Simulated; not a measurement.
## LiF (Griceite, Fm-3m): optical mode 1 T1u, singlet against strain, fitted and tested on a withheld row

System: LiF (Griceite, Fm-3m), 1 Li and 1 F in the cell. From the study “LiF (Griceite, Fm-3m) under uniaxial strain along [001]”.

Method: DFT PBE, scalar-relativistic, plane waves, PAW; PAW set soft_1. Settings shared by all rows: cutoff 420 eV. These are harmonic frequencies at zero temperature: anharmonic shifts, linewidths and thermal expansion are left out. Only the zone centre was solved, so an instability at another wavevector cannot show here.

Without the LO-TO term; optical modes are counted from below at rest and tracked from member to member by their patterns, and modes that stay within 0.3 cm⁻¹ of each other stand once; labels, where given, are those at rest; the edges not held and the atoms are relaxed in each cell.

The table, with one value held back:

```csv
strain (%),"optical mode 1 T1u, singlet (cm⁻¹)"
-4,388.1
-3,356.4
-2,325.5
-1,295.4
0,?
1,236.5
2,207.2
3,177.6
4,146.7
```

Q: What optical mode 1 T1u, singlet should the row at strain = 0 % hold? Fit a suitable law to the other rows.

**Law.** A mode that keeps its pattern shifts smoothly with strain, linearly at first; a cubic holds the slope and its change. In symbols, ω = c0 + c1 x + c2 x² + c3 x³, x in %, with optical mode 1 T1u, singlet in cm⁻¹.

**Fit.** Least squares on 8 rows gives c0 = 265.948, c1 = -29.362, c2 = 0.096899 and c3 = -0.050505.

```csv
strain (%),computed,fit,computed − fit
-4,388.1,388.18,-0.08
-3,356.4,356.27,0.13
-2,325.5,325.46,0.04
-1,295.4,295.46,-0.06
1,236.5,236.63,-0.13
2,207.2,207.21,-0.01
3,177.6,177.37,0.23
4,146.7,146.82,-0.12
```

At zero strain the mode shifts by -29.4 cm⁻¹, or -11 %, for each percent of strain.

**Prediction.** At strain = 0 % the law predicts 265.95 cm⁻¹. The computed value is 265.8 cm⁻¹, 0.15 below the prediction (0.1 % of it). The row lies between fitted rows, so this is an interpolation. The miss is 1.3 times the rms residual of the fit, 0.12.

Wall times in the study that this comes from, which may hold more runs than are used here (PBE, LiF, 2 atoms, cutoff 420 eV), all on 4 threads of Intel Xeon at 2.70GHz, shared host:

| run | k-mesh | runs | wall time |
| --- | --- | --- | --- |
| cell relaxation | 10×10×10 | 1 | 2.3 s |
| cell relaxation | 12×12×12 | 9 | 1.7 to 4.7 s each |
| DFPT phonons | 12×12×12 | 9 | 4.4 to 14 s each |

[Logs are printed without paths, hosts, clocks, repeated set-up lines and the standing remarks that a program may print on its own settings, such as how far it seeks lower states.]

[Hosts, paths, dates, database ids (printed as entryN), source tags and the programs' standing remarks are cut or masked in the printed files.]
